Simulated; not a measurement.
## TiO2 (Anatase, I4_1/amd): gap on mesh against volume, fitted and tested on a withheld row

System: TiO2 (Anatase, I4_1/amd), 4 O and 2 Ti in the cell. From the study “Phonons of TiO2 (Anatase, I4_1/amd) against volume”.

Method: DFT LDA, scalar-relativistic, plane waves, PAW; PAW set soft_1. Settings shared by all rows: cutoff 420 eV. The PAW files were made for PBE; the program adapts parts of them to the functional of the run, but their partial waves stay those of PBE, an approximation that was not tested in this session. Only the zone centre was solved, so an instability at another wavevector cannot show here.

Each row is one cell with its response, relaxed at fixed volume as far as symmetry leaves anything free; energies are extrapolated to zero smearing, and E0 is that at rest; the axis is the Cartesian z axis of the cell; shape and atoms are relaxed in each cell where symmetry leaves them free.

Computed values, one withheld:

| volume (Å³/atom) | gap on mesh (eV) |
| --- | --- |
| 9.9219 | 1.8037 |
| 10.142 | 1.8816 |
| 10.363 | 1.9539 |
| 10.583 | ? |
| 10.804 | 2.0567 |
| 10.914 | 2.0765 |
| 11.024 | 2.0937 |
| 11.245 | 2.1194 |
| 11.465 | 2.1346 |
| 11.686 | 2.1405 |

Q: Fit the rows given and predict the gap on mesh at volume = 10.583 Å³/atom.

**Law.** While the same band edges bound the gap, it moves smoothly with the deformation; a parabola in u = ln(V/10.914) holds the slope and its change. In symbols, E_g = c0 + c1 u + c2 u², with gap on mesh in eV.

**Fit.** Least squares on 9 rows gives c0 = 2.0764, c1 = 1.75711 and c2 = -11.7809.

| volume (Å³/atom) | u | computed | fit | computed − fit |
| --- | --- | --- | --- | --- |
| 9.9219 | -0.095302 | 1.8037 | 1.80194 | 0.00176 |
| 10.142 | -0.073361 | 1.8816 | 1.88409 | -0.00249 |
| 10.363 | -0.051805 | 1.9539 | 1.95376 | 0.00014 |
| 10.804 | -0.01013 | 2.0567 | 2.05739 | -0.00069 |
| 10.914 | 0 | 2.0765 | 2.07640 | 0.00010 |
| 11.024 | 0.010028 | 2.0937 | 2.09284 | 0.00086 |
| 11.245 | 0.029877 | 2.1194 | 2.11838 | 0.00102 |
| 11.465 | 0.049253 | 2.1346 | 2.13436 | 0.00024 |
| 11.686 | 0.068345 | 2.1405 | 2.14146 | -0.00096 |

The slope at u = 0 is 1.76 eV per unit of ln V, the volume deformation potential of the gap.

**Prediction.** At volume = 10.583 Å³/atom, u = -0.030797, so the law predicts 2.01111 eV. The computed value is 2.0094 eV, 0.00171 below the prediction (0.1 % of it). The row lies between fitted rows, so this is an interpolation. The miss is 1.4 times the rms residual of the fit, 0.00118.

Measured cost of this study's runs, whether or not they are used above (LDA, TiO2, 6 atoms, cutoff 420 eV), all on 4 threads of Intel Xeon Platinum 8375C at 2.90GHz (Ice Lake), shared host:

| run | k-mesh | runs | wall time |
| --- | --- | --- | --- |
| cell relaxation | 10×10×10 | 1 | 18 s |
| cell relaxation | 12×12×12 | 10 | 8.2 to 38 s each |
| DFPT phonons and Raman tensors | 12×12×12 | 1 | 11 min |
| DFPT phonons | 12×12×12 | 9 | 5.4 to 7 min each |

[Hosts, paths, dates, database ids (printed as entryN), source tags and the programs' standing remarks are cut or masked in the printed files.]
